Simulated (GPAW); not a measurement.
VS2 (P-3m1), S K edge of atom 3, with 3 V at 2.36 Å (pyramidal, site symmetry 3m). Method: GPAW, LDA, excited-electron core hole (neutral cell), 12-atom cell with 6.5 Å between holes, 4×4×4 k points, dipole transitions, Gaussian full width 0.9 eV up to 4 eV, rising linearly to 3.5 eV at 25 eV.

```xyz
6
Lattice="1.6348 2.8316 0.0000 -1.6348 2.8316 5.9331 3.2697 0.0000 5.9331" Properties=species:S:1:pos:R:3 pbc="T T T"
V     0.0000    0.0000    0.0000
V     1.6348    2.8316    5.9331
S     3.2697    1.8877    7.3533
S     1.6348    4.7194    7.3533
S     1.6348    0.9439    4.5128
S     0.0000    3.7755    4.5128
```

Energy from the lowest empty level; a common scale on which the isotropic spectrum has a mean of 1 over the first 20 eV.

```tsv
E (eV)	curve 1	curve 2
-2.0	0.00	0.00
-1.5	0.00	0.00
-1.0	0.00	0.00
-0.5	0.10	0.05
0.0	0.89	0.36
0.5	2.04	0.97
1.0	1.32	1.00
1.5	0.58	0.53
2.0	1.50	0.94
2.5	2.40	1.83
3.0	1.47	1.88
3.5	0.36	0.77
4.0	0.03	0.11
4.5	0.00	0.02
5.0	0.02	0.07
5.5	0.09	0.23
6.0	0.22	0.52
6.5	0.43	0.85
7.0	0.69	1.19
7.5	0.98	1.47
8.0	1.24	1.60
8.5	1.39	1.64
9.0	1.43	1.60
9.5	1.45	1.47
10.0	1.45	1.34
10.5	1.48	1.28
11.0	1.51	1.26
11.5	1.52	1.21
12.0	1.44	1.09
12.5	1.30	0.95
13.0	1.14	0.83
13.5	1.01	0.74
14.0	0.89	0.70
14.5	0.80	0.73
15.0	0.73	0.80
15.5	0.71	0.88
16.0	0.73	0.96
16.5	0.79	1.02
17.0	0.87	1.06
17.5	0.94	1.08
18.0	0.99	1.07
18.5	1.02	1.04
19.0	1.05	1.02
19.5	1.09	1.02
20.0	1.14	1.04
20.5	1.18	1.06
21.0	1.20	1.07
21.5	1.20	1.05
22.0	1.17	1.03
22.5	1.12	0.99
23.0	1.06	0.95
23.5	0.99	0.91
24.0	0.93	0.86
24.5	0.86	0.81
25.0	0.81	0.76
25.5	0.77	0.73
26.0	0.76	0.70
26.5	0.76	0.69
27.0	0.77	0.69
27.5	0.79	0.69
28.0	0.80	0.69
28.5	0.81	0.70
29.0	0.81	0.71
29.5	0.80	0.72
30.0	0.79	0.75
30.5	0.79	0.78
31.0	0.79	0.84
31.5	0.80	0.91
32.0	0.83	0.99
```

The curves are for the electric vector along different Cartesian axes of the cell as given, averaged over the symmetry-equivalent atoms. Which is which?

Curve 1: along x (⊥ c) (the other in-plane axis gives the same curve within 3 %), main maxima 0.6 eV (2.05), 2.5 eV (2.40) and 11.3 eV (1.53). Curve 2: along z (c), main maxima 0.8 eV (1.11), 2.8 eV (2.03) and 8.5 eV (1.64). A K edge sees empty p states; the first features are S p mixed into the empty d states of the V neighbours, and the broad ones above probably into the cations' higher empty bands. Each direction probes the empty orbitals that point along it. The hole lies in one spin channel, while the script sums the empty states of both and takes the lower zero; where the two channels are split, this blurs and shifts the curve. The unit cell's mesh shows no gap over 0.35 eV. That is right for a metallic compound; for a small-gap or correlated insulator it would be the fault of the functional or of the assumed magnetic order, and the hole would be screened too well.

Wall times of the underlying runs (GPAW, LDA, spin-polarised, VS2, cutoff 430 eV), all on 4 MPI ranks of Intel Xeon Platinum 8175M at 2.50GHz (Skylake/Cascade Lake), shared host:

| run | atoms | k-mesh | spectrum's k-mesh | empty bands | core hole | wall time |
| --- | --- | --- | --- | --- | --- | --- |
| SCF | 6 | 4×4×4 | – | – | – | 70 s |
| core-level spectrum | 12 | 3×3×3 | 4×4×4 | 153 | XCH | 9.7 min |

[Banner, clock and machine lines of the logs are left out without a mark of their own.]

[Logs are printed without paths, hosts, clocks, repeated set-up lines and the standing remarks that a program may print on its own settings, such as how far it seeks lower states.]

[Hosts, paths, dates, database ids (printed as entryN), source tags and the programs' standing remarks are cut or masked in the printed files.]

[Lists of maxima count a maximum above −3 eV only where it reaches 4 % of the highest in the window and stands out from its surroundings by 2 % of it (1.5 % where it reaches 55 %); shoulders and weaker maxima are passed over, and of the rest the first, up to two pre-edge ones and the few strongest are named.]
